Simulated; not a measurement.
# AlRu (Pm-3m): optical mode 1 T1u, doublet against strain, fitted and tested on a withheld row

System: AlRu (Pm-3m), 1 Al and 1 Ru in the cell. From the study “AlRu (Pm-3m) under uniaxial strain along [001]”.

Method: DFT PBEsol, scalar-relativistic, plane waves, PAW; PAW set soft_1. Settings shared by all rows: cutoff 420 eV. These are harmonic frequencies at zero temperature: anharmonic shifts, linewidths and thermal expansion are left out. The runs are without spin polarisation, although the cell has an odd electron count. The PAW files were made for PBE; the program adapts parts of them to the functional of the run, but their partial waves stay those of PBE, an approximation that was not tested in this session. Only the zone centre was solved, so an instability at another wavevector cannot show here.

Optical modes are counted from below at rest and tracked from member to member by their patterns, and modes that stay within 0.3 cm⁻¹ of each other stand once; labels, where given, are those at rest; the edges not held and the atoms are relaxed in each cell; all runs use 16×16×16 k points and Methfessel-Paxton smearing of 0.2 eV.

Results; the value marked ? is withheld:

```csv
strain (%),"optical mode 1 T1u, doublet (cm⁻¹)"
-4,332.90
-3,330.30
-2,327.54
-1,324.60
0,321.47
1,318.14
2,?
3,311.05
4,307.30
```

**Question.** Fit the rows given and predict the optical mode 1 T1u, doublet at strain = 2 %.

**Law.** A mode that keeps its pattern shifts smoothly with strain, linearly at first; a cubic holds the slope and its change. In symbols, ω = c0 + c1 x + c2 x² + c3 x³, x in %, with optical mode 1 T1u, doublet in cm⁻¹.

**Fit.** Least squares on 8 rows gives c0 = 321.455, c1 = -3.2219, c2 = -0.085174 and c3 = 0.0013912.

```csv
strain (%),computed,fit,computed − fit
-4,332.90,332.891,0.009
-3,330.30,330.317,-0.017
-2,327.54,327.547,-0.007
-1,324.60,324.590,0.010
0,321.47,321.455,0.015
1,318.14,318.149,-0.009
3,311.05,311.060,-0.010
4,307.30,307.294,0.006
```

At zero strain the mode shifts by -3.22 cm⁻¹, or -1 %, for each percent of strain.

**Prediction.** At strain = 2 % the law predicts 314.682 cm⁻¹. The computed value is 314.67 cm⁻¹, 0.012 below the prediction (under 0.1 % of it). The row lies between fitted rows, so this is an interpolation. The miss is about equal to the rms residual of the fit, 0.011.

Wall times in the study that this comes from, which may hold more runs than are used here (PBEsol, AlRu, 2 atoms, cutoff 420 eV), all on 4 threads of Intel Xeon Platinum 8488C (Sapphire Rapids), shared host:

| run | k-mesh | runs | wall time |
| --- | --- | --- | --- |
| cell relaxation | 14×14×14 | 1 | 2.4 s |
| cell relaxation | 16×16×16 | 9 | 2.8 to 6.6 s each |
| DFPT phonons | 16×16×16 | 9 | 7.7 to 20 s each |

[Logs are printed without paths, hosts, clocks, repeated set-up lines and the standing remarks that a program may print on its own settings, such as how far it seeks lower states.]

[Hosts, paths, dates, database ids (printed as entryN), source tags and the programs' standing remarks are cut or masked in the printed files.]
